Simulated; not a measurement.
# Sharvin conductance of Ru (P6_3/mmc), part 2 of 3

Is Ru (P6_3/mmc) a good ballistic conductor?

unnamed code; plane-wave DFT, PBE, PAW files; ballistic transport by layer matching (Landauer), zero bias.

So far, lead conductance per cell (G₀): step 3 (current along the normal of (001)) 1.35.

### 4. Current along the normal of (100)

The cell is set up so that its first two vectors span the (100) plane. A perfect crystal passes every channel, so the count of right-moving states at the Fermi level is the result.

System of this step: Ru. The structure is hexagonal, space group P6_3/mmc (No. 194). The conventional cell has a = 2.706 Å, b = 2.706 Å, c = 4.282 Å, α = 90.00°, β = 90.00°, γ = 120.00°. Nearest to Ru lie 12 Ru at 2.65 to 2.71 Å. built on the (1 0 0) plane.

File input.yaml:

```yaml
crystal:
  lattice:
    - [2.7058, 0.0, 0.0]
    - [0.0, 4.2819, 0.0]
    - [0.0, 0.0, 4.6865830751]
  atoms:
    - { symbol: Ru, position: [0.5, 0.75, 0.1666666667] }
    - { symbol: Ru, position: [0.0, 0.25, 0.3333333333] }
    - { symbol: Ru, position: [0.0, 0.75, 0.6666666667] }
    - { symbol: Ru, position: [0.5, 0.25, 0.8333333333] }
hamiltonian:
  xc: pbe
scf:
  occupations: { method: fermi_dirac, width: 0.1 }
kpoints:
  mp_grid: { grid: [15, 9, 9] }
output:
  transmission:
    leads: [[0, 0]]
    kmesh: [30, 20]
    e_range: [-0.27, 0.27]
    de: 0.036
```

Run with:

```
> dft run input.yaml --threads 4 --pin off --max-ram 15360MiB --backend cpu --events-out ev --progress --plain --runs-dir out
```

Numbers of over 12 decimals in the logs are rounded to 6 here.

Output:

```text
[...]
Crystal: 4 atoms, lattice volume = 54.299 Å³
Basis set: ecut = 420 eV, 1057 PW (Γ)
Bands: 39, of which v1, the nominal top of the filled ones, is band 32 counted from 1 (31 counted from 0)
Symmetry: 16 space group operations
[...]
k-points: 200 of 1215
[...]
SCF iter   1: F=—  HF=-23514.791960 eV  |F-HF|=—  |Δ(HF+E_count)|=         —  Δρ=6.46e-3  dr2=4.47e-3  ethr=1.77e-3  ⟨swp⟩=5.2  Hψ=26315  notcnv=0
[...]
SCF iter   6: F=-23514.799777 eV  HF=-23514.799777 eV  |F-HF|=8.59e-10  |Δ(HF+E_count)|=   1.04e-8  Δρ=2.42e-6  dr2=2.79e-9  ethr=1.08e-10  ⟨swp⟩=1.5  Hψ=20164  notcnv=0
SCF 1 converged in 6 iterations: F = -23514.799777 eV  dr2 = 2.79e-9
[...]
transmission: 180 of 1760 steps passed
transmission: 360 of 1760 steps passed
[...]
transmission: 1760 of 1760 steps passed
SCF converged after 6 iterations
Free energy (F): -23514.799777 eV
[...]
Internal energy: -23514.695845 eV  (E = F + TS)
E sigma→0 (E₀):  -23514.747811 eV
Entropy (-TS):   -0.103932 eV (-25.983 meV/atom)
Fermi energy:    23.536429 eV
[...]
--- Band table (eV; the first three rows and the last of 200) ---
  k-point 0: bands = [... 28 lower, 21.7328, 22.0069, 22.1374, 22.1384, 24.7128, 24.7139, 24.8195, 24.9549, ... 3 higher]
  k-point 1: bands = [... 28 lower, 21.6962, 21.9379, 22.0258, 22.0668, 23.6530, 24.7587, 24.7969, 25.1984, ... 3 higher]
  k-point 2: bands = [... 28 lower, 21.6530, 21.7302, 21.8757, 21.9488, 22.8443, 24.3542, 24.7451, 24.8725, ... 3 higher]
  k-point 199: bands = [... 28 lower, 23.3488, 23.4258, 24.3203, 24.4073, 25.1100, 25.1237, 25.1669, 25.1861, ... 3 higher]
--- Transmission ---
  basis      : 103 plane waves across, 10 finite elements along
  points     : 176, standing for a mesh of 30 x 20
[...]
crystal 0  : Ru4, at the sites [0, 0], period 4.6866 Å: whole cells are its period
[...]
filled         : 5.4 meV under the level at which it is neutral
    channels       : 2.136667e0 a spin
[...]
slowest decay  : 0.0332 /Å at (0.3667, 0.4000)
```

Wall time 6 min (4 threads of Arm Neoverse V1, shared host); peak memory 0.54 GiB.

Numbers from this step:

| Property | Result |
| --- | --- |
| free energy | -23514.7998 eV |
| energy at zero smearing | -23514.7478 eV |
| cell area | 11.59 Å² |
| ballistic conductance of the lead | 1.41e15 S/m² |
| estimated errors of the lead's conductance | 0, 3.9, 0 % (band edges, k-mesh, distance from neutral) |
| lead conductance per cell | 2.111 G₀ |

Per spin. The open channels, zone mean, lead by energy, zero at the Fermi level:

```tsv
energy (eV)	open channels, zone mean, lead
-0.270	2.09
-0.234	2.16
-0.198	2.14
-0.162	2.13
-0.126	2.13
-0.090	2.15
-0.054	2.08
-0.018	2.11
0.018	2.14
0.054	2.10
0.090	2.09
0.126	2.13
0.162	2.1
0.198	2.13
0.234	2.14
0.270	2.14
```

Open channels over k1 and k2. At -0.0180 eV from the Fermi level (the log's summary may quote the solved energy on the other side of it).

Values, 12 rows by 16 columns, each cell a mean:
```
2.00 2.00 0.69 0.00 0.00 0.43 0.60 1.00 1.43 1.00 0.40 0.16 0.00 0.11 1.52 2.00
3.60 3.12 1.60 0.37 1.15 1.57 2.53 3.12 3.61 2.76 2.16 1.23 1.01 0.32 2.48 3.60
3.08 3.40 1.83 1.67 2.57 3.00 3.07 4.00 4.00 3.60 3.00 2.89 2.23 1.21 2.92 3.40
1.67 1.72 1.00 2.07 3.00 3.00 3.00 3.53 4.32 3.07 3.00 3.00 2.80 1.33 1.08 2.20
0.47 1.00 1.07 2.11 3.00 3.00 3.01 3.63 4.00 3.17 3.00 3.00 2.80 1.44 1.00 1.00
0.47 1.00 1.33 2.27 3.00 3.00 3.07 4.00 4.00 3.60 3.00 3.00 2.80 1.87 1.00 1.00
0.47 1.00 1.20 2.19 3.00 3.00 3.04 3.81 4.00 3.39 3.00 3.00 2.80 1.65 1.00 1.00
0.87 1.24 1.00 2.07 3.00 3.00 3.00 3.53 4.11 3.07 3.00 3.00 2.80 1.33 1.03 1.40
2.47 2.68 1.16 2.39 3.00 3.00 3.04 3.81 4.21 3.39 3.00 3.00 2.92 1.53 1.77 3.00
4.00 3.68 2.13 0.37 1.67 2.31 3.04 3.81 4.00 3.39 2.73 2.04 1.17 0.43 3.25 4.00
2.40 2.24 1.12 0.11 0.25 0.89 1.08 1.51 2.24 1.41 0.97 0.44 0.27 0.21 1.87 2.40
3.20 2.24 0.11 0.00 0.00 0.00 0.96 1.60 1.60 1.60 0.21 0.00 0.00 0.00 0.64 3.20
```
Columns: k1 (b1) from -0.5 to 0.467; rows upwards: k2 (b2) from -0.5 to 0.45.

K parallel (0, 0); listed up to 1.5 Å⁻¹. Im kz of the slowest decaying states against energy, zero at the Fermi level:

```tsv
energy (eV)	decay 1 (Å⁻¹)	decay 2 (Å⁻¹)	decay 3 (Å⁻¹)	decay 4 (Å⁻¹)
-0.270	0.427	0.443	0.488	0.596
-0.234	0.431	0.446	0.493	0.605
-0.198	0.435	0.448	0.498	0.613
-0.162	0.439	0.449	0.504	0.622
-0.126	0.443	0.451	0.509	0.630
-0.090	0.447	0.452	0.513	0.633
-0.054	0.451	0.453	0.518	0.636
-0.018	0.453	0.455	0.522	0.639
0.018	0.453	0.458	0.527	0.641
0.054	0.453	0.462	0.531	0.644
0.090	0.453	0.466	0.535	0.646
0.126	0.452	0.470	0.539	0.649
0.162	0.451	0.474	0.542	0.651
0.198	0.450	0.478	0.546	0.654
0.234	0.448	0.482	0.549	0.656
0.270	0.446	0.486	0.553	0.658
```

The ballistic conductance of the lead is 1.4e15 S/m², 15 % under the 1.7e15 S/m² of the last finished run.

### 5. Current along the normal of (101)

The cell is set up so that its first two vectors span the (101) plane. A perfect crystal passes every channel, so the count of right-moving states at the Fermi level is the result.

This run holds the same structure in another cell (a 2.706 → 5.065 Å, b 4.282 → 2.706 Å, β 90.0 → 117.6°, γ 90.0 → 74.5°).

File input.yaml:

```yaml
crystal:
  lattice:
    - [5.0651773167, 0.0, 0.0]
    - [0.7227144463, 2.6074963987, 0.0]
    - [-2.168143339, 0.6009398569, 4.1112147438]
  atoms:
    - { symbol: Ru, position: [0.75, 0.125, 0.2083333333] }
    - { symbol: Ru, position: [0.25, 0.375, 0.2916666667] }
    - { symbol: Ru, position: [0.75, 0.625, 0.7083333333] }
    - { symbol: Ru, position: [0.25, 0.875, 0.7916666667] }
hamiltonian:
  xc: pbe
scf:
  occupations: { method: fermi_dirac, width: 0.1 }
kpoints:
  mp_grid: { grid: [15, 15, 10] }
output:
  transmission:
    leads: [[0, 0]]
    kmesh: [32, 32]
    e_range: [-0.27, 0.27]
    de: 0.036
```

Output:

```text
Warning: crystal.symmetry: narrowed to the stabiliser of the k-point mesh — unitary ops 16 → 8; excluded 8 operations that carry a point of the 15×15×10 mesh (shift [0, 0, 0]) off the mesh (the run samples exactly the mesh kpoints.mp_grid names, as under crystal.symmetry.detect: false, and its converged state has the mesh's symmetry, not the crystal's; ε∞, the Born charges and the force constants of a linear response (`dielectric:` by the response, `phonons.method: dfpt`) are averaged over those of the crystal's operations that the state keeps within a tolerance, where `mesh_tensors`, `unaveraged_element` or `gamma_mean_max_change_ev_ang2` stands beside them; [rest of the remark cut]
[...]
Crystal: 4 atoms, lattice volume = 54.299 Å³
Basis set: ecut = 420 eV, 1069 PW (Γ)
Bands: 39, of which v1, the nominal top of the filled ones, is band 32 counted from 1 (31 counted from 0)
Symmetry: 8 space group operations
k-points: 608 of 2250
[...]
SCF iter   1: F=—  HF=-23514.791309 eV  |F-HF|=—  |Δ(HF+E_count)|=         —  Δρ=6.45e-3  dr2=4.45e-3  ethr=1.77e-3  ⟨swp⟩=5.1  Hψ=80501  notcnv=0
[...]
SCF iter   6: F=-23514.799142 eV  HF=-23514.799142 eV  |F-HF|=6.55e-10  |Δ(HF+E_count)|=   1.14e-8  Δρ=2.23e-6  dr2=2.24e-9  ethr=1.15e-10  ⟨swp⟩=1.0  Hψ=58331  notcnv=0
SCF 1 converged in 6 iterations: F = -23514.799142 eV  dr2 = 2.24e-9
[...]
transmission: 280 of 2730 steps passed
transmission: 550 of 2730 steps passed
[...]
transmission: 2730 of 2730 steps passed
SCF converged after 6 iterations
Free energy (F): -23514.799142 eV
[...]
Internal energy: -23514.692259 eV  (E = F + TS)
E sigma→0 (E₀):  -23514.745701 eV
Entropy (-TS):   -0.106884 eV (-26.721 meV/atom)
Fermi energy:    23.537348 eV
[...]
--- Band table (eV; the first three rows and the last of 608) ---
  k-point 0: bands = [... 28 lower, 22.1378, 22.4707, 22.4707, 23.9761, 23.9761, 24.7122, 24.7133, 24.8190, ... 3 higher]
  k-point 1: bands = [... 28 lower, 22.1247, 22.1282, 22.8216, 23.3466, 23.7217, 24.2867, 24.7513, 25.0770, ... 3 higher]
  k-point 2: bands = [... 28 lower, 22.0656, 22.1387, 22.5839, 22.9238, 23.1109, 24.0160, 24.7355, 24.8398, ... 3 higher]
  k-point 607: bands = [... 28 lower, 21.7543, 21.7543, 22.7063, 22.7063, 23.3517, 23.3517, 23.5459, 23.5459, ... 3 higher]
--- Transmission ---
  basis      : 117 plane waves across, 10 finite elements along
  points     : 273, standing for a mesh of 32 x 32
[...]
crystal 0  : Ru4, at the sites [0, 0], period 4.1112 Å: whole cells are its period
[...]
filled         : 0.2 meV over the level at which it is neutral
    channels       : 2.734375e0 a spin
[...]
```

Elapsed: 13 min, on 4 threads; peak memory 1 GiB.

Numbers from this step:

```
free energy                                : -23514.7991 eV
energy at zero smearing                    : -23514.7457 eV
cell area                                  : 13.21 Å²
ballistic conductance of the lead          : 1.62e15 S/m²
estimated errors of the lead's conductance : 0, 1.8, 0 % (band edges, k-mesh, distance from neutral)
lead conductance per cell                  : 2.755 G₀
```

Per spin. The open channels, zone mean, lead by energy, zero at the Fermi level:

```tsv
energy (eV)	open channels, zone mean, lead
-0.270	2.77
-0.234	2.77
-0.198	2.78
-0.162	2.75
-0.126	2.76
-0.090	2.81
-0.054	2.81
-0.018	2.74
0.018	2.73
0.054	2.74
0.090	2.79
0.126	2.77
0.162	2.75
0.198	2.79
0.234	2.78
0.270	2.80
```

Open channels over k1 and k2. At -0.0180 eV from the Fermi level (the log's summary may quote the solved energy on the other side of it).

Ten even steps from '0' (1.00) to '9' (6.00), each cell a mean:
```
42102444443102244444456665544444
20002444420002442244446644442244
01001333100100011133322233311100
00000000000011111122333222111110
21100001223333333322222233333333
42220223444444443222222244444444
33232333333333332222222333344443
44444444444444422222222444444444
56564444444444444553444444444444
67664446666666888888866666664446
76664566667888988898888666664566
66544666667789888897776666544666
64444444444455665554444444444666
44444444443332223344444444444545
44444444442222222344444444442424
44444444422222222444444443221222
34444444422222234444444332110122
00222222223332222222200000000000
00000012222222200000000001110000
13322344455344422331000134442000
44444444666444444432002444442002
44222244444322244422124444422123
```
Columns: k1 (b1) from -0.5 to 0.469; rows upwards: k2 (b2) from -0.5 to 0.469.

K parallel (0, 0); listed up to 1.5 Å⁻¹. Im kz of the slowest decaying states against energy, zero at the Fermi level:

```tsv
energy (eV)	decay 1 (Å⁻¹)	decay 2 (Å⁻¹)	decay 3 (Å⁻¹)	decay 4 (Å⁻¹)
-0.270	0.0851	0.502	0.578	0.777
-0.234	0.112	0.503	0.585	0.780
-0.198	0.133	0.503	0.592	0.783
-0.162	0.150	0.503	0.599	0.786
-0.126	0.165	0.503	0.606	0.788
-0.090	0.178	0.502	0.613	0.791
-0.054	0.190	0.501	0.620	0.793
-0.018	0.200	0.500	0.626	0.795
0.018	0.209	0.499	0.633	0.798
0.054	0.218	0.497	0.640	0.800
0.090	0.226	0.495	0.646	0.801
0.126	0.233	0.493	0.653	0.803
0.162	0.239	0.490	0.660	0.805
0.198	0.245	0.487	0.667	0.796
0.234	0.250	0.484	0.673	0.789
0.270	0.254	0.481	0.681	0.784
```

The ballistic conductance of the lead is 1.6e15 S/m², 14 % over the 1.4e15 S/m² of the last finished run.

### 6. Sums over the Fermi surface

This step: plane-wave DFT, PBE, PAW files; ballistic transport by layer matching (Landauer), zero bias; Drude sums at 300 K from the states by energy.

This step gave:

```yaml
neutral_level: -0.002417 eV from the run's Fermi level
dos_at_the_fermi_level: 1.620 states/eV a cell
dos_at_the_fermi_level_per_atom: 0.8100 states/eV an atom
plasma_energies: 8.445, 8.445, 9.433 eV
r_m_s_fermi_speed: 703665 m/s
resistivity_x_relaxation_time_principal_values: 5.50e-22, 6.86e-22, 6.86e-22 Ω m s
resistivity_x_relaxation_time: 6.34e-22 Ω m s
```

Conductivity over relaxation time, 300 K, Cartesian axes of the cell (S/(m s)):

```
1457600000000000000000                 -11669                      0
                -11669 1457600000000000000000                    671
                     0                    671 1818640000000000000000
```

The density of states, thermal kernel of 300 K by energy, zero at the neutral level; read off at these points:

energy (eV), density of states, thermal kernel of 300 K (states/eV a cell) and a bar from the least value:
```
    -1.50       3.39 #####################
    -1.40       2.88 ###############
    -1.35       2.77 ##############
    -1.25       2.60 ############
    -1.20       2.37 #########
    -1.10       2.05 #####
    -1.00       1.94 ####
    -0.95       1.93 ####
    -0.85       1.92 ####
    -0.75       1.91 ###
    -0.70       1.90 ###
    -0.60       1.85 ###
    -0.55       1.82 ##
    -0.45       1.77 ##
    -0.35       1.72 #
    -0.30       1.70 #
    -0.20       1.67 #
    -0.10       1.64 
    -0.05       1.63 
     0.00       1.62 
     0.05       1.61 
     0.10       1.61 
     0.20       1.62 
     0.30       1.64 
     0.35       1.65 
     0.45       1.71 #
     0.55       1.84 ###
     0.60       1.94 ####
     0.70       2.16 ######
     0.75       2.24 #######
     0.85       2.46 ##########
     0.95       2.57 ###########
     1.00       2.61 ############
     1.10       2.77 ##############
     1.20       3.18 ##################
     1.25       3.35 ####################
     1.35       3.64 ########################
     1.40       3.83 ##########################
     1.50       4.19 ##############################
```

Squared plasma energy against chemical potential, zero at the neutral level:

```tsv
chemical potential (eV)	xx = yy (eV²)	zz (eV²)
-1.50	67.5	83.2
-1.40	65.1	85.8
-1.35	63.9	86.5
-1.25	61.8	87.4
-1.20	61.1	87.8
-1.10	60.0	88.3
-1.00	59.9	88.1
-0.95	60.1	87.8
-0.85	61.0	87.0
-0.75	62.3	86.5
-0.70	63.0	86.8
-0.60	64.5	89.5
-0.55	65.2	91.1
-0.45	66.5	94.5
-0.35	67.6	96.0
-0.30	68.2	95.2
-0.20	69.2	93.1
-0.10	70.3	91.0
-0.05	70.8	90.0
0.00	71.3	89.0
0.05	71.8	88.0
0.10	72.2	87.1
0.20	73.0	85.4
0.30	73.5	84.0
0.35	73.7	83.4
0.45	73.8	82.4
0.55	73.4	80.7
0.60	73.0	78.7
0.70	72.5	79.1
0.75	72.3	81.5
0.85	71.7	86.9
0.95	70.0	92.6
1.00	68.9	94.8
1.10	66.8	96.8
1.20	65.5	95.8
1.25	65.3	94.3
1.35	64.5	89.7
1.40	63.5	86.4
1.50	60.6	78.8
```

The last column is rho x lambda for a spherical Fermi surface alone. Sharvin, by row:

```tsv
run	G per area (S/m²)	0.75 / (G per area) (Ω m²)
hkl001	1.65e15	4.54e-16
hkl100	1.41e15	5.31e-16
hkl101	1.62e15	4.64e-16
```

### 7. Transmission mesh of span 20 Å

This rung of the mesh ladder takes 10×10 points.

This step: plane-wave DFT, PBE, PAW files; ballistic transport by layer matching (Landauer), zero bias.

System of this step: Ru. Symmetry: P6_3/mmc, No. 194, hexagonal system. Conventional cell: a = 2.706 Å, b = 2.706 Å, c = 4.282 Å, α = 90.00°, β = 90.00°, γ = 120.00°. Ru has 12 Ru at 2.65 to 2.71 Å nearest. built on the (0 0 1) plane.

File input.yaml:

```yaml
crystal:
  lattice:
    - [2.7058, 0.0, 0.0]
    - [-1.3529, 2.3432915376, 0.0]
    - [0.0, 0.0, 4.2819]
  atoms:
    - { symbol: Ru, position: [0.6666666667, 0.3333333333, 0.25] }
    - { symbol: Ru, position: [0.3333333333, 0.6666666667, 0.75] }
hamiltonian:
  xc: pbe
scf:
  occupations: { method: fermi_dirac, width: 0.1 }
kpoints:
  mp_grid: { grid: [17, 17, 9] }
output:
  transmission:
    leads: [[0, 0]]
    kmesh: [10, 10]
    e_range: [-0.27, 0.27]
    de: 0.036
```

Output:

```text
[...]
Crystal: 2 atoms, lattice volume = 27.149 Å³
Basis set: ecut = 420 eV, 537 PW (Γ)
Bands: 20, of which v1, the nominal top of the filled ones, is band 16 counted from 1 (15 counted from 0)
Symmetry: 24 space group operations
[...]
k-points: 165 of 2601
[...]
SCF iter   1: F=—  HF=-11757.394325 eV  |F-HF|=—  |Δ(HF+E_count)|=         —  Δρ=6.47e-3  dr2=2.27e-3  ethr=1.77e-3  ⟨swp⟩=5.0  Hψ=30576  notcnv=0  defer=23
[...]
SCF iter   6: F=-11757.397283 eV  HF=-11757.397283 eV  |F-HF|=3.82e-11  |Δ(HF+E_count)|=   1.15e-7  Δρ=1.87e-6  dr2=2.83e-10  ethr=1.53e-10  ⟨swp⟩=3.8  Hψ=13199  notcnv=0
SCF 1 converged in 6 iterations: F = -11757.397283 eV  dr2 = 2.83e-10
[...]
transmission: 16 of 112 steps passed
transmission: 24 of 112 steps passed
[...]
transmission: 112 of 112 steps passed
SCF converged after 6 iterations
Free energy (F): -11757.397283 eV
[...]
Internal energy: -11757.340783 eV  (E = F + TS)
E sigma→0 (E₀):  -11757.369033 eV
Entropy (-TS):   -0.056499 eV (-28.250 meV/atom)
Fermi energy:    23.538490 eV
[...]
--- Band table (eV; the first three rows and the last of 165) ---
  k-point 0: bands = [... 12 lower, 21.1044, 21.6092, 21.6092, 22.1363, 22.1363, 24.7116, 24.7116, 24.8193, ... 4 higher]
  k-point 1: bands = [... 12 lower, 21.0356, 21.5275, 21.5275, 22.3272, 22.3272, 24.3577, 24.7193, 24.7193, ... 4 higher]
  k-point 2: bands = [... 12 lower, 20.8582, 21.3211, 21.3211, 22.7703, 22.7703, 23.2794, 24.6990, 24.6990, ... 4 higher]
  k-point 164: bands = [... 12 lower, 20.7747, 20.8361, 22.2797, 22.5392, 24.7292, 24.8241, 31.5696, 31.6022, ... 4 higher]
--- Transmission ---
  basis      : 55 plane waves across, 8 finite elements along
  points     : 14, standing for a mesh of 10 x 10
[...]
crystal 0  : Ru2, at the sites [0, 0], period 4.2819 Å: whole cells are its period
[...]
filled         : 46.8 meV under the level at which it is neutral
    channels       : 1.380000e0 a spin
[...]
slowest decay  : 0.1066 /Å at (0.2000, 0.2000)
```

The job ended after 5.8 s (4 threads; peak memory 0.36 GiB; 17 s of CPU time).

The run finished with changed settings (output.transmission.kmesh = [10, 10]); it serves as a test.

### 8. Transmission mesh of span 40 Å

This rung of the mesh ladder takes 18×18 points.

Changes to input.yaml since step 7:

```diff
@@ -17,3 +17,3 @@
     leads: [[0, 0]]
-    kmesh: [10, 10]
+    kmesh: [18, 18]
     e_range: [-0.27, 0.27]
```

Output:

```text
[...]
Crystal: 2 atoms, lattice volume = 27.149 Å³
Basis set: ecut = 420 eV, 537 PW (Γ)
Bands: 20, of which v1, the nominal top of the filled ones, is band 16 counted from 1 (15 counted from 0)
Symmetry: 24 space group operations
[...]
k-points: 165 of 2601
[...]
SCF iter   1: F=—  HF=-11757.394325 eV  |F-HF|=—  |Δ(HF+E_count)|=         —  Δρ=6.47e-3  dr2=2.27e-3  ethr=1.77e-3  ⟨swp⟩=5.0  Hψ=30576  notcnv=0  defer=23
[...]
SCF iter   6: F=-11757.397283 eV  HF=-11757.397283 eV  |F-HF|=3.82e-11  |Δ(HF+E_count)|=   1.15e-7  Δρ=1.87e-6  dr2=2.83e-10  ethr=1.53e-10  ⟨swp⟩=3.8  Hψ=13199  notcnv=0
SCF 1 converged in 6 iterations: F = -11757.397283 eV  dr2 = 2.83e-10
[...]
transmission: 32 of 296 steps passed
transmission: 64 of 296 steps passed
[...]
transmission: 296 of 296 steps passed
SCF converged after 6 iterations
Free energy (F): -11757.397283 eV
[...]
Internal energy: -11757.340783 eV  (E = F + TS)
E sigma→0 (E₀):  -11757.369033 eV
Entropy (-TS):   -0.056499 eV (-28.250 meV/atom)
Fermi energy:    23.538490 eV
[...]
--- Band table (eV; the first three rows and the last of 165) ---
  k-point 0: bands = [... 12 lower, 21.1044, 21.6092, 21.6092, 22.1363, 22.1363, 24.7116, 24.7116, 24.8193, ... 4 higher]
  k-point 1: bands = [... 12 lower, 21.0356, 21.5275, 21.5275, 22.3272, 22.3272, 24.3577, 24.7193, 24.7193, ... 4 higher]
  k-point 2: bands = [... 12 lower, 20.8582, 21.3211, 21.3211, 22.7703, 22.7703, 23.2794, 24.6990, 24.6990, ... 4 higher]
  k-point 164: bands = [... 12 lower, 20.7747, 20.8361, 22.2797, 22.5392, 24.7292, 24.8241, 31.5696, 31.6022, ... 4 higher]
--- Transmission ---
  basis      : 55 plane waves across, 8 finite elements along
  points     : 37, standing for a mesh of 18 x 18
[...]
crystal 0  : Ru2, at the sites [0, 0], period 4.2819 Å: whole cells are its period
[...]
filled         : 22.8 meV over the level at which it is neutral
    channels       : 1.413580e0 a spin
[...]
slowest decay  : 0.0952 /Å at (0.2778, 0.1667)
```

The job ended after 12 s (4 threads; peak memory 0.36 GiB; 33 s of CPU time).

The run finished with changed settings (output.transmission.kmesh = [18, 18]); it serves as a test.

[end of part 2 of 3]

[Logs are printed without paths, hosts, clocks, repeated set-up lines and the standing remarks that a program may print on its own settings, such as how far it seeks lower states.]

[Hosts, paths, dates, database ids (printed as entryN), source tags and the programs' standing remarks are cut or masked in the printed files.]
